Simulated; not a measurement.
# G0W0 on several functionals: CsGeCl3 (R3m)

Aim: G0W0 for CsGeCl3 (R3m) on several starting functionals, at one mesh, band count and screening cutoff.

Main program and level: unnamed code; G0W0 on several functionals, plane waves, PAW.

In doubt: masses and optical values from hybrid runs of this build are listed as unsure (step 4), which bears on the screening that GW takes from such a start.

### Step 1. Starting point

Symmetry: R3m, No. 160, trigonal system. The conventional cell has a = 7.694 Å, b = 7.694 Å, c = 9.535 Å, α = 90.00°, β = 90.00°, γ = 120.00°. Nearest to Cs lie 12 Cl at 3.86 to 3.90 Å. Nearest to Ge lie 3 Cl at 2.37 Å. Cl has 2 Ge at 2.37 to 3.10 Å and 4 Cs at 3.86 to 3.90 Å nearest. Farther neighbours and most contacts between anions are not listed.

The cell and positions are those that the Materials Project relaxed with its own functionals (PBE, PBE+U or r2SCAN), kept fixed. Spin-orbit coupling is left out unless a step names it. The default PAW set here is soft_2. Its files were made with PBE.

### Step 2. G0W0 on PBE

Now the one-shot GW correction: screening in the RPA, then the self-energy of the levels asked for.

This step: G0W0 on PBE, plane waves, PAW.

input.yaml

```yaml
crystal:
  lattice:
    - [3.8468163907, 2.2209604787, 3.1783005336]
    - [-3.8468163907, 2.2209604787, 3.1783005336]
    - [0.0, -4.4419209574, 3.1783005336]
  atoms:
    - { symbol: Cs, position: [0.99840335, 0.99840335, 0.99840335] }
    - { symbol: Ge, position: [0.51553315, 0.51553315, 0.51553315] }
    - { symbol: Cl, position: [0.49671267, 0.49671267, 0.94863817] }
    - { symbol: Cl, position: [0.49671267, 0.94863817, 0.49671267] }
    - { symbol: Cl, position: [0.94863817, 0.49671267, 0.49671267] }
kpoints:
  mp_grid: { grid: [4, 4, 4] }
hamiltonian:
  xc: pbe
scf:
  occupations: { method: fixed }
gw:
  n_empty_bands: 968
  ecut_chi: 190.0
  qp_bands: [v2, c2]
  qp_kpoints: band_edges
  screening: { model: contour_deformation }
```

On the command line:

```console
$ dft run input.yaml --threads 3 --pin off --max-ram 64512MiB --backend cuda --events-out ev --progress --plain --runs-dir out --devices 1 --max-vram 24GiB  # rebuilt from the run's record
```

Numbers of over 12 decimals in the logs are rounded to 6 here.

The log of the run:

```text
GPUs: using 1 of 1 available (devices: 1).
Engine: dft, x86_64-unknown-linux-gnu
Pseudopotentials: kind: paw
Pseudopotential: Cs, paw, valence charge 9, recommended cutoff 420 eV (normal), Cs.paw
Pseudopotential: Ge, paw, valence charge 14, recommended cutoff 420 eV (normal), Ge.paw
Pseudopotential: Cl, paw, valence charge 7, recommended cutoff 420 eV (normal), Cl.paw
Functional definition: PBE
  parameter kappa = 0.804
  parameter beta = 0.066725
  exchange = pbe_x(kappa = kappa, mu = beta*pi^2/3)
  correlation = pbe_c(beta = beta)
device memory: the entry about to start is reckoned to put 1.1 GiB on a device that reports 71.5 GiB free (of which the cap on the GPU budget leaves the run 24.0 GiB)
GPU FFT provider: cuFFT
GPU libraries: cuBLAS 13.8.2, cuFFT 12.4.0, cuSOLVER 12.3.4
Crystal: 5 atoms, lattice volume = 162.925 Å³
Basis set: ecut = 420 eV, 3179 PW (Γ)
Bands: 27, of which v1, the nominal top of the filled ones, is band 22 counted from 1 (21 counted from 0)
Symmetry: 6 space group operations
Space group: R3m (ITA 160), of the structure as read, at distance tolerance 5.5e-5 Å
k-points: 13 of 64 (time reversal used)
Non-local potential: Cs, projectors of the file, l = 0: 3, l = 1: 2, l = 2: 2, l = 3: 2
Non-local potential: Ge, projectors of the file, l = 0: 2, l = 1: 2, l = 2: 3, l = 3: 1
Non-local potential: Cl, projectors of the file, l = 0: 2, l = 1: 2, l = 2: 2
PAW form: soft (Blöchl's): semilocal exchange-correlation on the pseudo side does not see the compensation charge
PAW one-centre angular grid: Cs, 194 points (default); XC on 64 Gauss nodes
PAW one-centre angular grid: Ge, 590 points (default); XC on 64 Gauss nodes
PAW one-centre angular grid: Cl, 110 points (default); XC on 64 Gauss nodes
Initial density: superposition of atomic densities (neutral atoms: chi_scale 0, normalization atom), corrected by the library's trained network
Initial wavefunctions: pseudopotential atomic-orbital guess
GPU buffer pool allocated for 64000 grid points (all kernels)
GPU transforms: local potential and band sums: pruned to the plane-wave sphere, on 40×40×40
Functional: x = pbe(κ = 0.804, μ = 0.219515), c = pbe(β = 0.066725)
SCF iter   1: F=—  HF=-13211.044367 eV  |F-HF|=—  |Δ(HF+E_count)|=         —  Δρ=8.82e-4  dr2=1.61e-3  ethr=1.77e-3  ⟨swp⟩=5.3  Hψ=1422  notcnv=0  defer=34
preconditioner: auto → Resta (q_TF=auto, 2.193 Å⁻¹)  ε∞=3.2  [insulator: Δε(μ)=2.110 eV  Ē_g=10.992 eV  n_scr=26 (ndim 8)  ℏωp=16.5 eV  f_vac=0.066  ε∞_Penn≈3.2]
SCF iter   2: F=—  HF=-13211.044269 eV  |F-HF|=—  |Δ(HF+E_count)|=   9.80e-5  Δρ=4.00e-4  dr2=2.09e-4  ethr=3.66e-6  ⟨swp⟩=3.2  Hψ=766  notcnv=0  defer=38
SCF iter   3: F=—  HF=-13211.044422 eV  |F-HF|=—  |Δ(HF+E_count)|=   1.53e-4  Δρ=1.33e-4  dr2=2.23e-5  ethr=4.75e-7  ⟨swp⟩=2.0  Hψ=549  notcnv=0  defer=38
SCF iter   4: F=—  HF=-13211.044459 eV  |F-HF|=—  |Δ(HF+E_count)|=   3.71e-5  Δρ=3.14e-5  dr2=1.85e-6  ethr=5.07e-8  ⟨swp⟩=2.0  Hψ=624  notcnv=0  defer=33
SCF iter   5: F=—  HF=-13211.044462 eV  |F-HF|=—  |Δ(HF+E_count)|=   2.71e-6  Δρ=1.14e-5  dr2=2.59e-7  ethr=4.20e-9  ⟨swp⟩=2.0  Hψ=624  notcnv=0  defer=37
SCF iter   6: F=-13211.044462 eV  HF=-13211.044462 eV  |F-HF|=3.43e-8  |Δ(HF+E_count)|=   4.06e-7  Δρ=3.65e-6  dr2=2.36e-8  ethr=2.27e-10  ⟨swp⟩=9.4  Hψ=1460  notcnv=0
SCF 1 converged in 6 iterations: F = -13211.044462 eV  dr2 = 2.36e-8
  greatest PAW one-centre occupation: 0.999 electrons in one spin orbital (limit 2), on the Ge atom at site 1 (counted from 0), in its partial waves of l = 2
device memory: the entry about to start is reckoned to put 1.2 GiB (of the 1.3 GiB reckoned in all, the device holds 0.1 GiB already) on a device that reports 71.4 GiB free (of which the cap on the GPU budget leaves the run 23.9 GiB)
NSCF: frozen V_eff on 13 k-points, pencils in batches of 32, up to order 108
the band table was solved once the SCF had ended and its energy, with any forces and stress, was formed, with the checks that follow a solve (1625 applications of the Hamiltonian). They found nothing against the state; the energy, forces and stress were not computed again (output.eigenvalues in the input reference)
device memory: the entry about to start is reckoned to put 11.1 GiB on a device that reports 71.5 GiB free (of which the cap on the GPU budget leaves the run 24.0 GiB)
NSCF: frozen V_eff on 13 k-points
G₀W₀ screening: q 1/13
[... further progress lines ...]
device memory: the entry about to start is reckoned to put 0.6 GiB on a device that reports 66.6 GiB free (of which the cap on the GPU budget leaves the run 24.0 GiB)
NSCF: frozen V_eff on 1 k-points
device memory: the entry about to start is reckoned to put 0.6 GiB on a device that reports 66.5 GiB free (of which the cap on the GPU budget leaves the run 24.0 GiB)
NSCF: frozen V_eff on 1 k-points
device memory: the entry about to start is reckoned to put 0.6 GiB on a device that reports 66.4 GiB free (of which the cap on the GPU budget leaves the run 24.0 GiB)
NSCF: frozen V_eff on 1 k-points
SCF converged after 6 iterations
Free energy (F): -13211.044462 eV
Harris-Foulkes:  -13211.044462 eV  (|F-HF|=3.43e-8)
Internal energy: -13211.044462 eV  (E = F + TS)
E sigma→0 (E₀):  -13211.044462 eV
Fermi energy:    3.794029 eV
--- Per-component energies (eV) ---
  E_band       = -332.111575
  E_kinetic    = 734.725707
  E_local      = -4205.349598  (includes V_loc(G=0)·N_el)
  E_nonlocal   = 529.070318
  E_hartree    = 1739.551856
  E_xc         = -571.437891
  E_vxc        = -556.888109  (∫ρ·V_xc dr)
  E_paw        = -9058.189753  (= ΣΔE_a)
  E_vpaw       = -312.771133  (= ΣTr[D̂ρ^β])
  E_aug_tail   = 0.000586  (compensation charges beyond the density's cutoff)
  E_ewald      = -2379.415687
  E_smearing   = -0.000000  (= −TS)
  E_closure    = -0.000000  (closes the sum)
  Σ components = -13211.044462   (vs F -13211.044462, Δ=0.00e0)
--- Band table (eV; the first three rows and the last of 13) ---
  k-point 0: bands = [... 18 lower, 1.1262, 1.2266, 1.2266, 1.4335, 7.3752, 8.1260, 8.1260, 8.7596, ... 1 higher]
  k-point 1: bands = [... 18 lower, 1.0499, 1.1152, 1.1863, 1.6920, 7.8568, 8.1525, 8.5123, 8.6132, ... 1 higher]
  k-point 2: bands = [... 18 lower, 0.9986, 1.1019, 1.1234, 2.2043, 6.7022, 8.6095, 9.0014, 9.0695, ... 1 higher]
  k-point 12: bands = [... 18 lower, 1.4860, 1.4860, 1.5475, 3.7940, 5.8986, 5.8986, 5.9308, 9.1730, ... 1 higher]
--- G₀W₀: contour deformation, 7 samples at zero and on the imaginary axis and 2 off it, 64 q-points, 968 empty bands' worth ---
  eigenvalues of the whole cell's RPA ε∞ on this k-mesh (on a slab, of 1 + 4πα/V) = 3.6956, 3.8179, 3.8179; static W/v taken at q = 0 is 0.264795
  bands read: the sum over 990 bands ends inside a degenerate multiplet in 1 slot, whose members it reads at an even weight; the widest, k=0: bands 990 to 991 (counted from 1) at 1/2 each
  gw.qp_kpoints: band_edges: 6 of 13 stored k-points solved, in 1 pass; an edge of the gap read off the rows below is read off those points alone
    valence top: of the k-points left out ik 4 came nearest to being solved in a further pass, in band 22 (counted from 1, as in the quasiparticle table): it holds the edge there only if its correction is more favourable than any solved in that band by at least 1.284 eV; those differ by 0.317 eV
    conduction bottom: of the k-points left out ik 4 came nearest to being solved in a further pass, in band 23 (counted from 1, as in the quasiparticle table): it holds the edge there only if its correction is more favourable than any solved in that band by at least 0.466 eV; those differ by 0.200 eV
    ik  band        ε_KS         Σx   Σc(E_QP)       V_xc       Z   E_QP_lin       E_QP  E_QP is
     0    21      1.2266   -20.8286     2.8725   -16.5183  0.7430    -0.2725    -0.2112  root
     0    22      1.4335   -20.1553     2.6011   -16.2180  0.7400     0.0401     0.0973  root
     0    23      7.3752    -4.1007    -3.4391    -7.8690  0.8310     7.7061     7.7044  root
     0    24      8.1260    -3.6941    -3.3724    -7.5459  0.8319     8.6090     8.6054  root
     6    21      1.5104   -21.0242     2.8988   -16.6714  0.7440    -0.0050     0.0565  root
     6    22      3.0438   -18.8305     1.1414   -16.6140  0.7637     1.9454     1.9686  root
     6    23      6.2732    -8.4932    -3.7116   -12.7337  0.7884     6.8070     6.8021  root
     6    24      6.3520    -8.3873    -3.7189   -12.6165  0.7844     6.8668     6.8622  root
     8    21      1.3917   -20.8525     2.9367   -16.4506  0.7430    -0.1372    -0.0734  root
     8    22      2.7407   -18.3668     1.2013   -16.0897  0.7618     1.6400     1.6648  root
     8    23      6.2952    -8.4521    -3.6988   -12.6644  0.7866     6.8132     6.8086  root
     8    24      7.4040    -8.6812    -3.9832   -13.2212  0.7724     7.9679     7.9607  root
    10    21      1.5189   -21.0470     2.8998   -16.6931  0.7440     0.0035     0.0648  root
    10    22      3.2776   -18.3990     0.9437   -16.4141  0.7667     2.2161     2.2364  root
    10    23      6.0884    -8.3940    -3.6519   -12.5562  0.7906     6.6031     6.5987  root
    10    24      6.1242    -8.1477    -3.6390   -12.2716  0.7881     6.6130     6.6091  root
    11    21      1.3836   -20.8423     2.9407   -16.4361  0.7428    -0.1459    -0.0818  root
    11    22      2.7712   -18.4676     1.2104   -16.1798  0.7618     1.6690     1.6938  root
    11    23      6.2980    -8.4582    -3.6985   -12.6709  0.7866     6.8167     6.8121  root
    11    24      7.4403    -8.8519    -3.9899   -13.4113  0.7724     8.0173     8.0098  root
    12    21      1.5475   -21.0914     2.8980   -16.7392  0.7442     0.0322     0.0933  root
    12    22      3.7940   -18.3348     0.7225   -16.5928  0.7703     2.7571     2.7746  root
    12    23      5.8986    -7.8371    -3.5749   -11.8750  0.7918     6.3650     6.3616  root
    12    24      5.8986    -7.8371    -3.5749   -11.8750  0.7918     6.3650     6.3616  root
```

It took 45 s on 1 × NVIDIA H100 80GB HBM3 (shared by 3 runs) with 3 threads of AMD EPYC 7R13 (Zen 3), shared host; peak memory 4 GiB.

This step gave:

| Item | Value |
| --- | --- |
| bands summed | 990 |
| RPA ε∞ on this mesh (eigenvalues) | 3.696, 3.818, 3.818 |
| plane waves in the screening matrix | 961 |
| q-points in the mesh | 64 |
| G0W0 gap on the mesh | 3.587 eV |
| k of the valence top | -0.5, -0.5, -0.5 |
| k of the conduction bottom | -0.5, -0.5, -0.5 |
| starting gap on the mesh | 2.105 eV |
| Z at the valence top | 0.7703 |
| Z at the conduction bottom | 0.7918 |
| least direct G0W0 gap on the computed points | 3.587 eV |

The gap on the mesh goes from 2.10 eV to 3.59 eV, a correction of +1.48 eV. Between the two edge states, bare exchange in place of the xc potential would open the gap by 5.78 eV, and correlation takes back 4.30 eV.

### Step 3. G0W0 on r2SCAN

One-shot GW remembers its start. Another functional's orbitals and levels show by how much.

This step: G0W0 on r2SCAN, plane waves, PAW.

input.yaml: that of step 2 with these lines changed.

```diff
@@ -14,3 +14,3 @@
 hamiltonian:
-  xc: pbe
+  xc: r2scan
 scf:
```

The log of the run:

```text
GPUs: using 1 of 1 available (devices: 1).
[...]
GPU FFT provider: cuFFT
GPU libraries: cuBLAS 13.8.2, cuFFT 12.4.0, cuSOLVER 12.3.4
Crystal: 5 atoms, lattice volume = 162.925 Å³
Basis set: ecut = 500 eV, 4103 PW (Γ), exchange–correlation on 160×160×160 points (64 copies of the dense FFT grid, shifted against one another)
Bands: 27, of which v1, the nominal top of the filled ones, is band 22 counted from 1 (21 counted from 0)
[... 1 set-up line as in the run before ...]
[...]
k-points: 13 of 64 (time reversal used)
[...]
GPU buffer pool allocated for 64000 grid points (all kernels)
[...]
SCF iter   1: F=—  HF=-13247.028852 eV  |F-HF|=—  |Δ(HF+E_count)|=         —  Δρ=4.63e-3  dr2=2.60e-2  dr2_τ=1.08e-2  ethr=1.77e-3  ⟨swp⟩=5.1  Hψ=1430  notcnv=0  defer=32
[...]
SCF iter   7: F=-13247.053462 eV  HF=-13247.053462 eV  |F-HF|=4.80e-9  |Δ(HF+E_count)|=   1.26e-7  Δρ=1.85e-6  dr2=6.26e-9  dr2_τ=4.49e-10  ethr=2.27e-10  ⟨swp⟩=10.8  Hψ=1510  notcnv=0
SCF 1 converged in 7 iterations: F = -13247.053462 eV  dr2 = 6.26e-9
[...]
NSCF: frozen V_eff on 13 k-points, pencils in batches of 32, up to order 108
[...]
NSCF: frozen V_eff on 13 k-points
G₀W₀ screening: q 1/13
[... further progress lines ...]
[...]
SCF converged after 7 iterations
Free energy (F): -13247.053462 eV
[...]
Internal energy: -13247.053462 eV  (E = F + TS)
E sigma→0 (E₀):  -13247.053462 eV
Fermi energy:    3.576340 eV
[...]
--- Band table (eV; the first three rows and the last of 13) ---
  k-point 0: bands = [... 18 lower, 0.7047, 0.8096, 0.8096, 1.0689, 7.6472, 8.2439, 8.2439, 8.9610, ... 1 higher]
  k-point 1: bands = [... 18 lower, 0.6362, 0.6958, 0.7695, 1.3644, 8.0737, 8.3507, 8.6426, 8.7570, ... 1 higher]
  k-point 2: bands = [... 18 lower, 0.5842, 0.6839, 0.7072, 1.9209, 6.8048, 8.8549, 9.1474, 9.2571, ... 1 higher]
  k-point 12: bands = [... 18 lower, 1.0765, 1.0765, 1.1370, 3.5763, 5.9843, 5.9843, 6.0698, 9.5392, ... 1 higher]
[...]
0    21      0.8096   -20.8272     2.6719   -16.8872  0.7607    -0.4955    -0.4584  root
     0    22      1.0689   -20.0613     2.3856   -16.4987  0.7571    -0.1429    -0.1082  root
     0    23      7.6472    -4.0127    -3.3111    -7.5404  0.8431     7.8644     7.8638  root
     0    24      8.2439    -3.6555    -3.2360    -7.3800  0.8449     8.7356     8.7324  root
     4    21      0.9179   -20.7177     2.7305   -16.6895  0.7603    -0.4188    -0.3797  root
     4    22      2.2461   -18.8072     1.3146   -16.5033  0.7739     1.2390     1.2569  root
     4    23      6.5988    -8.5274    -3.6892   -12.8097  0.7981     7.1973     7.1919  root
     4    24      7.8475    -8.9574    -4.0055   -13.5849  0.7833     8.4776     8.4695  root
[...]
12    21      1.1370   -21.0731     2.6970   -17.0906  0.7616    -0.1855    -0.1485  root
    12    22      3.5763   -18.3002     0.6771   -16.7126  0.7852     2.6547     2.6659  root
    12    23      5.9843    -7.7831    -3.5046   -11.8194  0.8053     6.5199     6.5160  root
    12    24      5.9843    -7.7831    -3.5046   -11.8194  0.8053     6.5199     6.5160  root
```

Wall time 54 s (1 × NVIDIA H100 80GB HBM3 (shared by 3 runs) with 3 threads); peak memory 4.5 GiB; 1.8 min of CPU time.

This step gave:

```yaml
bands_summed: 990
rpa_eps_infinity_on_this_mesh_eigenvalues: 3.324, 3.446, 3.446
plane_waves_in_the_screening_matrix: 961
q_points_in_the_mesh: 64
g0w0_gap_on_the_mesh: 3.850 eV
k_of_the_valence_top: -0.5, -0.5, -0.5
k_of_the_conduction_bottom: -0.5, -0.5, -0.5
starting_gap_on_the_mesh: 2.408 eV
z_at_the_valence_top: 0.7852
z_at_the_conduction_bottom: 0.8053
least_direct_g0w0_gap_on_the_computed_points: 3.850 eV
```

Against the run with 4×4×4 mesh, 968 empty bands, screening to 190 eV on PBE, the gap moves by +0.26 eV, while the start moved by +0.30 eV.

### Step 4. G0W0 on HSE06

This step: G0W0 on HSE06, plane waves, PAW.

input.yaml: that of step 3 with these lines changed.

```diff
@@ -14,3 +14,3 @@
 hamiltonian:
-  xc: r2scan
+  xc: hse06
 scf:
```

The log of the run:

```text
GPUs: using 1 of 1 available (devices: 1).
[...]
davidson cushion auto → on  (no smearing: the cushion is to keep the highest requested band from converging to the state above it; pin scf.eigensolver.cushion to override)
[...]
GPU FFT provider: cuFFT
GPU libraries: cuBLAS 13.8.2, cuFFT 12.4.0, cuSOLVER 12.3.4
Crystal: 5 atoms, lattice volume = 162.925 Å³
Basis set: ecut = 420 eV, 3179 PW (Γ)
[...]
6    23      6.6321    -8.1715    -3.5272   -12.1042  0.8194     7.0396     7.0377  root
     6    24      6.7012    -8.0340    -3.5299   -11.9566  0.8158     7.0957     7.0939  root
[...]
12    21      0.5701   -21.0920     2.4344   -17.7150  0.7806    -0.3872    -0.3725  root
    12    22      3.3608   -18.3054     0.5889   -16.8908  0.8035     2.5280     2.5351  root
    12    23      6.2127    -7.4972    -3.4047   -11.2679  0.8222     6.5802     6.5787  root
    12    24      6.2127    -7.4972    -3.4047   -11.2679  0.8222     6.5802     6.5787  root
[key lines of the parts left out:]
Free energy (F): -13218.828375 eV
Fermi energy:    3.360809 eV
```

The job ended after 2.3 min (1 × NVIDIA H100 80GB HBM3 (shared by 3 runs) with 3 threads; peak memory 4.1 GiB; 3.1 min of CPU time).

Numbers from this step:

| Item | Value |
| --- | --- |
| bands summed | 990 |
| RPA ε∞ on this mesh (eigenvalues) | 3.032, 3.132, 3.132 |
| plane waves in the screening matrix | 961 |
| G0W0 gap on the mesh | 4.044 eV |
| k of the valence top | -0.5, -0.5, -0.5 |
| k of the conduction bottom | -0.5, -0.5, -0.5 |
| starting gap on the mesh | 2.852 eV |
| least direct G0W0 gap on the computed points | 4.044 eV |

Against the run with 4×4×4 mesh, 968 empty bands, screening to 190 eV on r2SCAN, the gap moves by +0.19 eV, while the start moved by +0.44 eV.

### Step 5. The starts together

All on the 4×4×4 mesh with 968 empty bands and screening to 190 eV. Times are wall times on 1 × NVIDIA H100 80GB HBM3 (shared by 3 runs) with 3 threads of AMD EPYC 7R13 (Zen 3), shared host, good to a factor of about two.

```csv
start,starting gap (eV),shift (eV),G0W0 gap (eV),RPA ε∞ (harmonic mean),"Z (valence, conduction)",time
PBE,2.10,+1.48,3.59,3.78,"0.77, 0.79",45 s
r2SCAN,2.41,+1.44,3.85,3.40,"0.79, 0.81",54 s
HSE06,2.85,+1.19,4.04,3.10,"0.80, 0.82",2.3 min
```

The parts of the quasiparticle energy at the two band edges (eV; QP = start + Σx + Σc − Vxc):

```csv
run,edge,start,Σx,Σc,Vxc,Z,QP
PBE,valence top,3.79,-18.33,0.72,-16.59,0.77,2.77
PBE,conduction bottom,5.90,-7.84,-3.57,-11.88,0.79,6.36
r2SCAN,valence top,3.58,-18.30,0.68,-16.71,0.79,2.67
r2SCAN,conduction bottom,5.98,-7.78,-3.50,-11.82,0.81,6.52
HSE06,valence top,3.36,-18.31,0.59,-16.89,0.80,2.54
HSE06,conduction bottom,6.21,-7.50,-3.40,-11.27,0.82,6.58
```

For a hybrid start, Vxc holds its share of exact exchange.

### Step 6. What came out

| Item | Value |
| --- | --- |
| G0W0@PBE | 3.59 eV (start 2.10 eV) |
| G0W0@r2SCAN | 3.85 eV (start 2.41 eV) |
| G0W0@HSE06 | 4.04 eV (start 2.85 eV) |
| known limits | not at the basis limit; no spin-orbit coupling |

What this shows: The starting gaps span 0.75 eV and the G0W0 gaps 0.46 eV. Between PBE and HSE06, 0.46 eV of the 0.75 eV survives, 61 %. HSE06 screens less than PBE (ε∞ 3.10 against 3.78). Of the 0.46 eV by which its G0W0 gap is higher, the correlation part gives +0.30 eV, and exchange with the one-particle terms, which follow the orbitals, +0.15 eV. The smallest correction, +1.19 eV, is on HSE06, the start nearest to reproducing itself. Bands and cutoff are finite, so the gap is not at the basis limit. The miss can reach some tenths of an eV and take either sign; the mesh is an error of its own. The many-body steps are scalar-relativistic: spin-orbit coupling is not in them.

[Paths, hosts, dates, memory and timing lines, banners, echoed tables and standing remarks are left out of the program output.]

[Logs are printed without paths, hosts, clocks, repeated set-up lines and the standing remarks that a program may print on its own settings, such as how far it seeks lower states.]

[Runs of the session that timed out or met a known fault of the program may be left out.]

[Cells called generated may have been cut or substituted from an entry of the Crystallography Open Database or the Materials Project.]

[Hosts, paths, dates, database ids (printed as entryN), source tags and the programs' standing remarks are cut or masked in the printed files.]
